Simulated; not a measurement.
# Cost against accuracy in the optics of BaS

How far do the settings move the optical read-outs of BaS?

Method: DFT, PBE, plane-wave PAW, default files, scalar-relativistic, independent-particle optical response without local fields.

Report form: the programs' logs are mostly left out.

In doubt: masses and optical values from hybrid runs of this build are listed as unsure, which bears on optical spectra.

### Step 1. The starting structure

The structure is cubic, space group Fm-3m (No. 225). Conventional cell: a = 6.388 Å, b = 6.388 Å, c = 6.388 Å, α = 90.00°, β = 90.00°, γ = 90.00°. Nearest to Ba lie 6 S at 3.19 Å. Nearest to S lie 6 Ba at 3.19 Å. Farther neighbours and most contacts between anions are not listed.

### Step 2. Spectrum

With the density converged, the vertical transitions are summed over the zone.

Input file input.yaml:

```yaml
crystal:
  lattice:
    - [0.0, 3.19375, 3.19375]
    - [3.19375, 0.0, 3.19375]
    - [3.19375, 3.19375, 0.0]
  atoms:
    - { symbol: Ba, position: [0.0, 0.0, 0.0] }
    - { symbol: S, position: [0.5, 0.5, 0.5] }
kpoints:
  mp_grid: { grid: [6, 6, 6] }
scf:
  occupations: { method: fixed }
hamiltonian:
  xc: pbe
  pseudopotentials: { kind: paw }
output:
  optics:
    e_range: [0, 20]
    de: 0.05
    sigma: 0.1
    nscf_kmesh: { grid: [8, 8, 8] }
    bands: { spectra_wanted_up_to: 20 }
```

Run with:

```bash
$ dft run input.yaml --threads 4 --pin off --max-ram 8192MiB --backend cpu --events-out ev --progress --plain --runs-dir out
```

Run time: 4.3 s. Hardware: 4 threads of AMD EPYC 9R14 (Zen 4), shared host; peak memory 0.7 GiB.

Read-outs, printed or worked out from the files:

| Item | Value |
| --- | --- |
| electronic dielectric constant ε∞, mean over x, y and z (by symmetry where fewer were run) | 5.223 |
| absorption onset, first axis (α over 10⁴ cm⁻¹, or the direct gap if that lies higher) | 2.311 eV |
| main peak of Im epsilon, first axis | 6.630 eV |
| photocurrent from vertical transitions in a film 500 nm thick on a perfect mirror (two passes), AM1.5G, no front reflection, all carriers collected | 8.683 mA/cm² |
| least direct gap on the mesh | 2.311 eV |
| bands summed | 35 |
| spectra valid up to | 21.18 eV |
| program's estimate of the k-sum error in Im epsilon | 0.36 % |
| electrons in the f-sum | 14.82 |

The Im ε, any direction has structure finer than the step of the table below, so its rows give means over 1 eV, whole bins alone (the curve runs from 0 to 20 eV). Peaks (eV: height): 5.8: 7.88, 6.7: 8.60, 7.5: 6.03, 17.6: 3.11.

Im ε, any direction against photon energy; means over each step:

photon energy (eV), Im ε, any direction and a bar:
```
        1       0.00 
        2       0.19 #
        3       1.96 ########
        4       3.11 #############
        5       5.00 #####################
        6       7.30 ##############################
        7       6.69 ###########################
        8       3.83 ################
        9       2.27 #########
       10       1.30 #####
       11       0.56 ##
       12       0.71 ###
       13       1.37 ######
       14       1.78 #######
       15       2.06 ########
       16       1.82 #######
       17       2.33 ##########
       18       2.38 ##########
       19       1.24 #####
```

### Step 3. Base functional on a coarse mesh, 6×6×6

To tell the functional's effect from that of the sum over k, the base functional is repeated as a sum at the points of a coarse mesh.

input.yaml, the sections that differ from step 2:

```yaml
kpoints:
  mp_grid: { grid: [5, 5, 5] }
scf:
  occupations: { method: fixed }
  n_extra_bands: 12
output:
  optics:
    e_range: [0, 12]
    de: 0.05
    sigma: 0.2
    nscf_kmesh: { grid: [6, 6, 6] }
    kdotp_interpolation: "off"
    bands: scf
# crystal, hamiltonian: as in step 2
```

Wall time 1.2 s (4 threads); peak memory 0.35 GiB.

Read-outs, printed or worked out from the files:

| Property | Result |
| --- | --- |
| electronic dielectric constant ε∞, mean over x, y and z (by symmetry where fewer were run) | 5.000 |
| least direct gap on the mesh | 2.310 eV |
| bands summed | 20 |
| spectra valid up to | 9.507 eV |
| electrons in the f-sum | 11.74 |

The sum runs over mesh points 0.28 Å⁻¹ apart with no interpolation, so peaks are partly noise of the mesh and static values carry its error.

The runs together. Table of Im ε by photon energy; read off at these points:

```csv
photon energy (eV),base run,"base functional on a coarse mesh, 6×6×6"
1.50,0,0
2.00,0,0.0877
2.50,1.34,1.23
3.00,2.02,1.33
3.50,2.28,2.22
4.00,3.38,2.34
4.50,3.70,3.33
5.00,5.02,6.33
5.50,6.57,3.39
5.85,7.88,9.96
6.00,7.56,7.72
6.50,7.53,8.92
6.65,8.60,8.40
7.00,6.47,7.07
7.50,6.03,4.87
8.00,3.55,4.25
8.50,2.43,2.94
9.00,1.93,2.08
9.50,2.03,1.89
10.00,1.23,-
10.50,0.724,-
11.00,0.531,-
11.50,0.511,-
12.00,0.436,-
12.50,1.75,-
13.00,1.35,-
13.50,1.41,-
14.00,1.72,-
14.50,2.17,-
15.00,2.06,-
15.50,1.90,-
16.00,1.78,-
16.50,2.03,-
17.00,2.21,-
17.50,3.09,-
18.00,2.25,-
18.50,1.87,-
19.00,1.14,-
19.50,0.795,-
20.00,0.867,-
```

ε∞ goes from 5.22 to 5.00 and the least direct gap stays at 2.31 eV, in 28 % of the base run's time. The lines are 0.2 eV wide here and 0.1 eV there, which moves peaks by itself. This run lacks the estimate for the higher bands; the summed bands alone gave 5.21 in the other.

### Step 4. Hybrid HSE06

With a share of exact exchange the empty bands move up; the electron-hole attraction is still left out at this level.

This step: DFT, HSE06, plane-wave PAW, default files, scalar-relativistic, independent-particle optical response without local fields.

Edit input.yaml of step 3 so:

```diff
@@ -14,3 +14,3 @@
 hamiltonian:
-  xc: pbe
+  xc: hse06
   pseudopotentials: { kind: paw }
@@ -22,3 +22,2 @@
     nscf_kmesh: { grid: [6, 6, 6] }
-    kdotp_interpolation: "off"
     bands: scf
```

Elapsed: 2.5 min, on 4 threads; peak memory 1.4 GiB; 9.2 min of CPU time.

This step gave:

```
electronic dielectric constant ε∞, mean over x, y and z (by symmetry where fewer were run) : 4.129
least direct gap on the mesh                                                               : 3.242 eV
spectra valid up to                                                                        : 9.837 eV
electrons in the f-sum                                                                     : 13.68
```

The sum runs over mesh points 0.28 Å⁻¹ apart with no interpolation, so peaks are partly noise of the mesh and static values carry its error.

The runs together. Table of Im ε by photon energy; read off at these points:

| photon energy (eV) | yardstick | hybrid HSE06 |
| --- | --- | --- |
| 1.750 | 3.8e-4 | 0 |
| 2.000 | 0.0877 | 0 |
| 2.250 | 0.911 | 0 |
| 2.500 | 1.23 | 0 |
| 2.750 | 1.25 | 0.00164 |
| 3.000 | 1.33 | 0.161 |
| 3.200 | 3.26 | 0.685 |
| 3.250 | 3.24 | 0.744 |
| 3.500 | 2.22 | 1.01 |
| 3.750 | 3.69 | 0.720 |
| 4.000 | 2.34 | 1.26 |
| 4.250 | 3.19 | 2.59 |
| 4.500 | 3.33 | 1.83 |
| 4.750 | 3.21 | 3.10 |
| 5.000 | 6.33 | 2.00 |
| 5.150 | 9.10 | 2.05 |
| 5.250 | 8.35 | 2.67 |
| 5.500 | 3.39 | 2.79 |
| 5.750 | 8.21 | 2.46 |
| 5.850 | 9.96 | 3.01 |
| 6.000 | 7.72 | 4.21 |
| 6.250 | 6.33 | 8.07 |
| 6.500 | 8.92 | 3.94 |
| 6.550 | 9.15 | 3.23 |
| 6.750 | 7.23 | 3.99 |
| 7.000 | 7.07 | 8.94 |
| 7.250 | 5.63 | 4.73 |
| 7.500 | 4.87 | 6.00 |
| 7.750 | 3.99 | 8.39 |
| 8.000 | 4.25 | 5.83 |
| 8.250 | 3.02 | 6.14 |
| 8.500 | 2.94 | 4.93 |
| 8.750 | 2.23 | 4.18 |
| 9.000 | 2.08 | 3.78 |
| 9.250 | 2.03 | 4.05 |
| 9.500 | 1.89 | 3.01 |

Against “base functional on a coarse mesh, 6×6×6”: ε∞ goes from 5.00 to 4.13 and the least direct gap goes from 2.31 to 3.24 eV, at 127 times that run's time.

### Step 5. Functional LDA

The cell stays as it is, so only the potential changes with the functional.

This step: DFT, LDA, plane-wave PAW, default files, scalar-relativistic, independent-particle optical response without local fields.

Input file input.yaml:

```yaml
crystal:
  lattice:
    - [0.0, 3.19375, 3.19375]
    - [3.19375, 0.0, 3.19375]
    - [3.19375, 3.19375, 0.0]
  atoms:
    - { symbol: Ba, position: [0.0, 0.0, 0.0] }
    - { symbol: S, position: [0.5, 0.5, 0.5] }
kpoints:
  mp_grid: { grid: [6, 6, 6] }
scf:
  occupations: { method: fixed }
hamiltonian:
  xc: lda
  pseudopotentials: { kind: paw }
output:
  optics:
    e_range: [0, 20]
    de: 0.05
    sigma: 0.1
    nscf_kmesh: { grid: [8, 8, 8] }
    bands: { spectra_wanted_up_to: 20 }
```

The job ended after 4.4 s (4 threads; peak memory 0.71 GiB).

This step gave:

- electronic dielectric constant ε∞, mean over x, y and z (by symmetry where fewer were run): 5.534
- absorption onset, first axis (α over 10⁴ cm⁻¹, or the direct gap if that lies higher): 2.116 eV
- main peak of Im epsilon, first axis: 6.521 eV
- photocurrent from vertical transitions in a film 500 nm thick on a perfect mirror (two passes), AM1.5G, no front reflection, all carriers collected: 12.04 mA/cm²
- least direct gap on the mesh: 2.116 eV
- bands summed: 35
- spectra valid up to: 20.98 eV
- program's estimate of the k-sum error in Im epsilon: 0.28 %
- electrons in the f-sum: 14.80

The Im ε has structure finer than the step of the table below, so its rows give means over 0.5 eV, whole bins alone (the curve runs from 0 to 20 eV). Peaks (eV: height): base run 5.85: 7.88, 6.65: 8.60, 7.50: 6.03, 17.55: 3.11; functional LDA 5.70: 7.92, 6.50: 8.62, 7.40: 6.09, 17.40: 3.06.

The runs together. Table of Im ε by photon energy; means over each step:

```csv
photon energy (eV),base run,functional LDA
1.5,0,0
2.0,0.00991,0.272
2.5,1.18,1.84
3.0,2.01,2.29
3.5,2.31,2.90
4.0,3.24,3.80
4.5,3.71,4.17
5.0,4.96,5.61
5.5,6.64,7.25
6.0,7.63,7.37
6.5,7.62,7.81
7.0,6.49,5.96
7.5,5.45,5.36
8.0,3.62,3.66
8.5,2.50,2.45
9.0,2.17,2.16
9.5,2.04,1.78
10.0,1.26,1.19
10.5,0.830,0.735
11.0,0.533,0.474
11.5,0.432,0.386
12.0,0.508,0.656
12.5,1.51,1.53
13.0,1.32,1.25
13.5,1.36,1.48
14.0,1.73,1.80
14.5,2.13,2.19
15.0,2.07,2.08
15.5,1.90,1.90
16.0,1.77,1.82
16.5,2.03,2.09
17.0,2.21,2.24
17.5,2.90,2.87
18.0,2.30,2.01
18.5,1.82,1.69
19.0,1.19,1.07
19.5,0.825,0.845
```

ε∞ goes from 5.22 to 5.53, the least direct gap goes from 2.31 to 2.12 eV, the onset goes from 2.31 to 2.12 eV and the main peak goes from 6.63 to 6.52 eV, at about the same cost.

### Step 6. Functional r2SCAN

Against step 2, at the same geometry, the functional and the cutoff change.

One rung up from the GGA: a meta-GGA.

This step: DFT, r2SCAN, plane-wave PAW, default files, scalar-relativistic, independent-particle optical response without local fields.

Edit input.yaml of step 5 so:

```diff
@@ -13,3 +13,3 @@
 hamiltonian:
-  xc: lda
+  xc: r2scan
   pseudopotentials: { kind: paw }
```

Total energies of two functionals don't compare. The cutoff isn't typed and follows the default for these files.

Run time: 6.9 s. Hardware: 4 threads; peak memory 0.9 GiB; 26 s of CPU time.

Read-outs, printed or worked out from the files:

```
electronic dielectric constant ε∞, mean over x, y and z (by symmetry where fewer were run)                                                          : 4.688
absorption onset, first axis (α over 10⁴ cm⁻¹, or the direct gap if that lies higher)                                                               : 2.657 eV
main peak of Im epsilon, first axis                                                                                                                 : 7.199 eV
centre of weight of the strongest loss peak in the window                                                                                           : 11.49 eV
photocurrent from vertical transitions in a film 500 nm thick on a perfect mirror (two passes), AM1.5G, no front reflection, all carriers collected : 4.363 mA/cm²
least direct gap on the mesh                                                                                                                        : 2.657 eV
spectra valid up to                                                                                                                                 : 22.38 eV
program's estimate of the k-sum error in Im epsilon                                                                                                 : 0.42 %
electrons in the f-sum                                                                                                                              : 15.57
```

The Im ε has structure finer than the step of the table below, so its rows give means over 0.5 eV, whole bins alone (the curve runs from 0 to 20 eV). Peaks (eV: height): base run 5.85: 7.88, 6.65: 8.60, 7.50: 6.03, 17.55: 3.11; functional r2SCAN 6.40: 7.11, 7.20: 7.89, 8.15: 5.82, 18.45: 2.90.

The runs together. Table of Im ε by photon energy; means over each step:

```
photon energy (eV)  base run  functional r2SCAN
               1.5         0                  0
               2.0   0.00991                  0
               2.5      1.18              0.136
               3.0      2.01               1.40
               3.5      2.31               1.87
               4.0      3.24               2.12
               4.5      3.71               2.76
               5.0      4.96               3.19
               5.5      6.64               4.29
               6.0      7.63               5.86
               6.5      7.62               6.87
               7.0      6.49               6.80
               7.5      5.45               6.61
               8.0      3.62               5.18
               8.5      2.50               3.45
               9.0      2.17               2.52
               9.5      2.04               2.15
              10.0      1.26               2.34
              10.5     0.830               1.46
              11.0     0.533               1.04
              11.5     0.432              0.682
              12.0     0.508              0.456
              12.5      1.51              0.406
              13.0      1.32               1.04
              13.5      1.36               1.61
              14.0      1.73               1.25
              14.5      2.13               1.62
              15.0      2.07               1.90
              15.5      1.90               1.95
              16.0      1.77               1.92
              16.5      2.03               1.67
              17.0      2.21               1.73
              17.5      2.90               2.01
              18.0      2.30               2.18
              18.5      1.82               2.80
              19.0      1.19               2.13
              19.5     0.825               1.76
```

ε∞ goes from 5.22 to 4.69, the least direct gap goes from 2.31 to 2.66 eV, the onset goes from 2.31 to 2.66 eV and the main peak goes from 6.63 to 7.20 eV, at 1.6 times the base run's time.

### Step 7. Static response with local fields, r2SCAN

Perturbation theory gives the static response with local fields and the functional's kernel, and it needs no empty bands.

This step: DFT, r2SCAN, plane-wave PAW, default files, scalar-relativistic, static field response by perturbation theory with local fields.

input.yaml, the sections that differ from step 6:

```yaml
dielectric: {}
# crystal, kpoints, scf, hamiltonian: as in step 6
# output: removed
```

Run time: 14 s. Hardware: 4 threads; peak memory 1 GiB; 49 s of CPU time.

Read-outs, printed or worked out from the files:

| Item | Value |
| --- | --- |
| electronic dielectric constant ε∞, mean over x, y and z (by symmetry where fewer were run) | 4.414 |

ε∞ with local fields:

```
4.41 0.00 0.00
0.00 4.41 0.00
0.00 0.00 4.41
```

Diagonal elements. Born, by row:

| atom | Z*xx (e) | Z*yy (e) | Z*zz (e) |
| --- | --- | --- | --- |
| Ba1 | 2.564 | 2.564 | 2.564 |
| S2 | -2.564 | -2.564 | -2.564 |

The ε∞ with local fields is isotropic, 4.41.

### Step 8. Cost and result

Missteps, static runs and runs along another axis are left out of this table.

Times are for 4 threads of AMD EPYC 9R14 (Zen 4), shared host. The runs compared:

```csv
no.,run,"electronic dielectric constant ε∞, mean over x, y and z (by symmetry where fewer were run)",least direct gap on the mesh (eV),time,memory (GiB)
1,spectrum,5.223,2.311,4.3 s,0.70
2,"base functional on a coarse mesh, 6×6×6 (k not converged)",5.000,2.310,1.2 s,0.35
3,hybrid HSE06 (k not converged),4.129,3.242,2.5 min,1.4
4,functional LDA,5.534,2.116,4.4 s,0.71
5,functional r2SCAN,4.688,2.657,6.9 s,0.90
```

### Step 9. Outcome

```yaml
electronic_dielectric_constant_eps_infinity_mean_over_x_y_and_z_by_symmetry_where_fewer_were_run_independent_particles: 5.22
absorption_onset_first_axis_alpha_over_1e4_cm_minus1_or_the_direct_gap_if_that_lies_higher: 2.31 eV
main_peak_of_im_epsilon_first_axis: 6.63 eV
photocurrent_from_vertical_transitions_in_a_film_500_nm_thick_on_a_perfect_mirror_two_passes_am1p5g_no_front_reflection_all_carriers_collected: 8.68 mA/cm²
electronic_dielectric_constant_eps_infinity_mean_over_x_y_and_z_by_symmetry_where_fewer_were_run_static_response_with_local_fields_r2scan: 4.41
```

In words: ε∞ moves most in “hybrid HSE06, against base functional on a coarse mesh, 6×6×6” (-17 %), “functional r2SCAN” (-10 %) and “functional LDA” (+6 %). Absorption passes 10⁴ cm⁻¹ from the direct gap on, 2.31 eV, inside the visible range. Across the runs of step 8 the electronic dielectric constant ε∞, mean over x, y and z (by symmetry where fewer were run) runs from 4.13 (hybrid HSE06 (k not converged)) to 5.53 (functional LDA), while the wall time spans a factor of 127. In the base spectrum excitons and phonon-assisted transitions are missing, and so are local fields; PBE gaps are as a rule too small, which pulls the onset down and ε∞ up. In the base run ε includes the program's bounded estimate of what the bands above those summed add. Spin-orbit coupling is left out although heavy atoms are present.

[Logs are printed without paths, hosts, clocks, repeated set-up lines and the standing remarks that a program may print on its own settings, such as how far it seeks lower states.]

[Hosts, paths, dates, database ids (printed as entryN), source tags and the programs' standing remarks are cut or masked in the printed files.]
